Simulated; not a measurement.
## CaH2S2 (model structure): what the settings do to the optical spectrum

Settings are changed, step by step, from a base run on CaH2S2 (model structure). The structure is a model built here, which may or may not match a known phase.

Main program and level: unnamed code; DFT, PBE, plane-wave PAW, default files, scalar-relativistic, independent-particle optical response without local fields.

Report form: the programs' logs are mostly left out.

## 1. The structure

The cell holds 5 atoms: 1 Ca, 2 S and 2 H. Cell: a = 4.603 Å, b = 4.603 Å, c = 30.666 Å, α = 90.0°, β = 90.0°, γ = 60.0°. All O replaced by S in a single layer of CaH2O2. Vacuum lies along c. The height across the vacuum is the one that the program set for its solve, not the one typed.

Coordinates:

```cif
data_structure
_symmetry_space_group_name_H-M 'P 1'
_symmetry_Int_Tables_number 1
_cell_length_a 4.6032
_cell_length_b 4.6032
_cell_length_c 30.6658
_cell_angle_alpha 90.000
_cell_angle_beta 90.000
_cell_angle_gamma 60.000
_cell_volume 562.74
loop_
_atom_site_label
_atom_site_type_symbol
_atom_site_fract_x
_atom_site_fract_y
_atom_site_fract_z
_atom_site_occupancy
Ca1 Ca 0.66667 0.66667 0.33160 1
S2 S 0.00000 0.00000 0.28984 1
S3 S 0.33333 0.33333 0.36390 1
H4 H 0.00000 0.00000 0.25195 1
H5 H 0.33333 0.33333 0.32572 1
```

## 2. Relaxation

The structure was built or cut out here, so it is relaxed before any spectrum is computed.

This step: DFT, PBE, plane-wave PAW, default files, scalar-relativistic, relaxation.

The input, input.yaml:

```yaml
crystal:
  lattice:
    - [4.60322606, 0.0, 0.0]
    - [2.30161303, 3.98651071, 0.0]
    - [0.0, 0.0, 18.88545421]
  atoms:
    - { symbol: Ca, position: [0.66666667, 0.66666667, 0.53845153] }
    - { symbol: S, position: [0.0, 0.0, 0.47063295] }
    - { symbol: S, position: [0.33333333, 0.33333333, 0.59088769] }
    - { symbol: H, position: [0.0, 0.0, 0.40911231] }
    - { symbol: H, position: [0.33333333, 0.33333333, 0.52889497] }
  periodic: [true, true, false]
kpoints:
  mp_grid: { grid: [7, 7, 1] }
scf:
  occupations: { method: fermi_dirac, width: 0.05 }
hamiltonian:
  xc: pbe
  pseudopotentials: { kind: paw }
output:
  forces: true
  stress: true
relax:
  f_tol: 0.02
  max_steps: 50
  cell: {}
```

The run is started by

```
$ dft run input.yaml --threads 4 --pin off --max-ram 8192MiB --backend cpu --events-out ev --progress --plain --runs-dir out
```

Elapsed: 22 s, on 4 threads of AMD EPYC 7R43, shared host; peak memory 0.78 GiB; 77 s of CPU time.

With the open boundary the program solves in a cell lengthened to 30.7 Å along the normal; volumes below are of that cell.

Relaxation path:

```
step  energy less that of the first step (eV)  largest force component (eV/Å)  volume (Å³)
   1                                   0.0000                          7.8695       562.74
   2                                  -1.0095                          3.1079       560.95
   3                                  -1.2495                          0.8584       559.03
   4                                  -1.2812                          0.2968       548.09
   5                                  -1.2910                          0.0589       546.65
   6                                  -1.2931                          0.0372       543.00
   7                                  -1.2943                          0.0532       538.75
   8                                  -1.2946                          0.0088       537.44
  9*                                  -1.2934                          0.0086       537.44
```

Relaxation steps marked * repeat the geometry before them on a plane-wave basis chosen anew for their cell, so energy and pressure can jump there.

The run keeps the 6 symmetry operations that it works with, so distortions that break them were not tested.

```
cell as run  before  after  change
      a (Å)   4.603  4.499  -2.3 %
      b (Å)   4.603  4.499  -2.3 %
```

The atoms that moved most (Å, along periodic axes as changes of fractional coordinates times the final cell, across vacuum about the mean position):

```
atom     dx     dy      dz  length
  H4  0.000  0.000  -0.255   0.255
  S3  0.000  0.000   0.246   0.246
  S2  0.000  0.000  -0.067   0.067
  H5  0.000  0.000   0.051   0.051
 Ca1  0.000  0.000   0.025   0.025
```

Final coordinates:

```xyz
5
Lattice="4.4986 0.0000 0.0000 2.2493 3.8959 0.0000 0.0000 0.0000 30.6658" Properties=species:S:1:pos:R:3
Ca    4.4986    2.5972   10.1935
S     0.0000    0.0000    8.8211
S     2.2493    1.2986   11.4055
H     0.0000    0.0000    7.4712
H     2.2493    1.2986   10.0396
```

The relaxation ends with a largest force component of 0.0086 eV/Å.

## 3. Spectrum

The spectrum is a sum over vertical transitions between filled and empty bands at the fixed density, so many empty bands are needed.

This step: DFT, PBE, plane-wave PAW, default files, scalar-relativistic, independent-particle optical response without local fields.

The input, input.yaml:

```yaml
crystal:
  lattice:
    - [4.4985620586, 0.0, 0.0]
    - [2.2492810293, 3.8958690233, 0.0]
    - [0.0, 0.0, 30.665821231]
  atoms:
    - { symbol: Ca, position: [0.6666666667, 0.6666666667, 0.3324054788] }
    - { symbol: S, position: [0.0, 0.0, 0.2876540119] }
    - { symbol: S, position: [0.3333333333, 0.3333333333, 0.3719294604] }
    - { symbol: H, position: [0.0, 0.0, 0.2436322351] }
    - { symbol: H, position: [0.3333333333, 0.3333333333, 0.3273858609] }
  periodic: [true, true, false]
kpoints:
  mp_grid: { grid: [7, 7, 1] }
scf:
  occupations: { method: fixed }
hamiltonian:
  xc: pbe
  pseudopotentials: { kind: paw }
output:
  optics:
    e_range: [0, 20]
    de: 0.05
    sigma: 0.1
    nscf_kmesh: { grid: [9, 9, 1] }
    bands: { spectra_wanted_up_to: 20 }
```

It took 94 s on 4 threads; peak memory 2.1 GiB.

Read-outs, printed or worked out from the files:

* static polarisability along x: 1.315 Å
* onset (0.5 % absorbance, or the direct gap if higher): 3.920 eV
* strongest absorbance peak: 6.573 eV
* peak absorbance: 13.97 %
* least direct gap on the mesh: 3.920 eV
* bands summed: 156
* spectra valid up to: 27.50 eV
* program's estimate of the k-sum error in Im epsilon: 0.09 %
* electrons in the f-sum: 18.73

The absorbance of the free sheet, E ∥ x or y has structure finer than the step of the table below, so its rows give means over 1 eV, whole bins alone (the curve runs from 0 to 20 eV). Peaks (eV: height): 4.3: 3.30, 5.1: 13.5, 5.8: 7.34, 6.5: 13.9, 7.5: 8.67, 8.8: 8.38, 13.1: 9.28.

Absorbance of the free sheet, E ∥ x or y against photon energy; means over each step:

```
photon energy (eV)  absorbance of the free sheet, E ∥ x or y (%)
                 3                                             0
                 4                                          1.59
                 5                                          6.56
                 6                                          6.59
                 7                                          10.4
                 8                                          5.56
                 9                                          7.27
                10                                          6.05
                11                                          5.08
                12                                          5.56
                13                                          6.72
                14                                          4.68
                15                                          3.24
                16                                          2.33
                17                                          2.17
                18                                          1.51
                19                                          1.04
```

## 4. Spin-orbit coupling

Spin-orbit coupling splits p, d and f bands, most on heavy atoms, and doubles the states to solve for.

This step: DFT, PBE, plane-wave PAW, default files, with spin-orbit coupling, independent-particle optical response without local fields.

Edit input.yaml of step 3 so:

```diff
@@ -18,3 +18,6 @@
   xc: pbe
-  pseudopotentials: { kind: paw }
+  pseudopotentials: { kind: paw_fr }
+magnetization:
+  noncollinear: true
+  spin_orbit: true
 output:
```

Run time: 12 min. Hardware: 4 threads; peak memory 6.6 GiB; 44 min of CPU time.

Numbers from this step:

```
onset (0.5 % absorbance, or the direct gap if higher) : 3.890 eV
strongest absorbance peak                             : 6.572 eV
peak absorbance                                       : 13.99 %
least direct gap on the mesh                          : 3.890 eV
bands summed                                          : 311
```

The absorbance of the free sheet has structure finer than the step of the table below, so its rows give means over 0.5 eV, whole bins alone (the curve runs from 0 to 20 eV). Peaks (eV: height): base run 4.30: 3.30, 5.10: 13.5, 5.85: 7.34, 6.55: 13.9, 7.50: 8.67, 8.75: 8.38, 13.05: 9.28; spin-orbit coupling 4.30: 3.30, 5.10: 13.4, 5.85: 7.25, 6.55: 13.9, 8.75: 8.35, 13.05: 9.28.

The runs together. Table of absorbance of the free sheet by photon energy; means over each step:

```
photon energy (eV)  base run (%)  spin-orbit coupling (%)
               3.0             0                        0
               3.5        8.5e-4                  0.00143
               4.0          1.60                     1.60
               4.5          2.60                     2.61
               5.0          8.44                     8.43
               5.5          6.46                     6.48
               6.0          5.75                     5.75
               6.5          11.3                     11.3
               7.0          10.2                     10.2
               7.5          7.32                     7.33
               8.0          5.14                     5.15
               8.5          6.05                     6.05
               9.0          7.49                     7.49
               9.5          6.84                     6.85
              10.0          5.93                     5.92
              10.5          5.62                     5.63
              11.0          5.04                     5.04
              11.5          5.03                     5.03
              12.0          5.80                     5.80
              12.5          5.58                     5.58
              13.0          7.69                     7.69
              13.5          5.40                     5.40
              14.0          4.56                     4.56
              14.5          3.76                     3.76
              15.0          3.31                     3.31
              15.5          2.73                     2.73
              16.0          2.42                     2.42
              16.5          2.18                     2.18
              17.0          2.15                     2.15
              17.5          1.93                     1.93
              18.0          1.53                     1.53
              18.5          1.20                     1.20
              19.0          1.05                     1.05
              19.5         0.903                    0.904
```

The static polarisability stays at 1.32 Å, the least direct gap goes from 3.92 to 3.89 eV, the onset goes from 3.92 to 3.89 eV and the strongest peak stays at 6.57 eV, at 8.0 times the base run's time.

## 5. Settings drawn wide

The geometry of step 3 again, with the mixing changed.

A run with unusual but legal settings.

This step: DFT, PBE, plane-wave PAW, default files, scalar-relativistic, independent-particle optical response without local fields.

Edit input.yaml of step 4 so:

```diff
@@ -16,8 +16,6 @@
   occupations: { method: fixed }
+  mixing: { preconditioner: resta }
 hamiltonian:
   xc: pbe
-  pseudopotentials: { kind: paw_fr }
-magnetization:
-  noncollinear: true
-  spin_orbit: true
+  pseudopotentials: { kind: paw }
 output:
```

Elapsed: 94 s, on 4 threads; peak memory 2.1 GiB; 5.9 min of CPU time.

Read-outs, printed or worked out from the files:

```
onset (0.5 % absorbance, or the direct gap if higher) : 3.920 eV
strongest absorbance peak                             : 6.573 eV
peak absorbance                                       : 13.97 %
least direct gap on the mesh                          : 3.920 eV
bands summed                                          : 156
```

The absorbance of the free sheet has structure finer than the step of the table below, so its rows give means over 0.5 eV, whole bins alone (the curve runs from 0 to 20 eV). Peaks (eV: height): base run 4.30: 3.30, 5.10: 13.5, 5.85: 7.34, 6.55: 13.9, 7.50: 8.67, 8.75: 8.38, 13.05: 9.28; settings drawn wide 4.30: 3.30, 5.10: 13.5, 5.85: 7.34, 6.55: 13.9, 7.50: 8.67, 8.75: 8.38, 13.05: 9.28.

The runs together. Table of absorbance of the free sheet by photon energy; means over each step:

```
photon energy (eV)  base run (%)  settings drawn wide (%)
               3.5        8.5e-4                   8.5e-4
               4.0          1.60                     1.60
               4.5          2.60                     2.60
               5.0          8.44                     8.44
               5.5          6.46                     6.46
               6.0          5.75                     5.75
               6.5          11.3                     11.3
               7.0          10.2                     10.2
               7.5          7.32                     7.32
               8.0          5.14                     5.14
               8.5          6.05                     6.05
               9.0          7.49                     7.49
               9.5          6.84                     6.84
              10.0          5.93                     5.93
              10.5          5.62                     5.62
              11.0          5.04                     5.04
              11.5          5.03                     5.03
              12.0          5.80                     5.80
              12.5          5.58                     5.58
              13.0          7.69                     7.69
              13.5          5.40                     5.40
              14.0          4.56                     4.56
              14.5          3.76                     3.76
              15.0          3.31                     3.31
              15.5          2.73                     2.73
              16.0          2.42                     2.42
              16.5          2.18                     2.18
              17.0          2.15                     2.15
              17.5          1.93                     1.93
              18.0          1.53                     1.53
              18.5          1.20                     1.20
              19.0          1.05                     1.05
              19.5         0.903                    0.903
```

The static polarisability stays at 1.32 Å, the least direct gap stays at 3.92 eV, the onset stays at 3.92 eV and the strongest peak stays at 6.57 eV, at about the same cost.

## 6. Runs side by side

Times are for 4 threads of AMD EPYC 7R43, shared host. Results by setting:

```
no.                  run  onset (0.5 % absorbance, or the direct gap if higher) (eV)  strongest absorbance peak (eV)  static polarisability along x (Å)    time  memory (GiB)
  1             spectrum                                                       3.920                           6.573                              1.315    94 s           2.1
  2  spin-orbit coupling                                                       3.890                           6.572                              1.315  12 min           6.6
  3  settings drawn wide                                                       3.920                           6.573                              1.315    94 s           2.1
```

## 7. Summary of results

```yaml
static_polarisability_along_x: 1.32 Å
onset_0p5_absorbance_or_the_direct_gap_if_higher: 3.92 eV
strongest_absorbance_peak: 6.57 eV
peak_absorbance: 14.0 %
```

**Reading.** The static polarisability changes by under 1 % in “spin-orbit coupling” and “settings drawn wide”. Lines 0.1 eV wide carry a tail of absorption under the direct gap, past the threshold already at 3.88 eV. Excitons and phonon-assisted transitions are missing, and so are local fields; PBE gaps are as a rule too small, which pulls the onset down and the polarisability up. In the base run ε includes the program's bounded estimate of what the bands above those summed add. In the base run the cell is 31.7 Å high, and the in-plane polarisability is (ε − 1) times that height over 4π; a run in another cell uses its own height.

[Logs are printed without paths, hosts, clocks, repeated set-up lines and the standing remarks that a program may print on its own settings, such as how far it seeks lower states.]

[Hosts, paths, dates, database ids (printed as entryN), source tags and the programs' standing remarks are cut or masked in the printed files.]
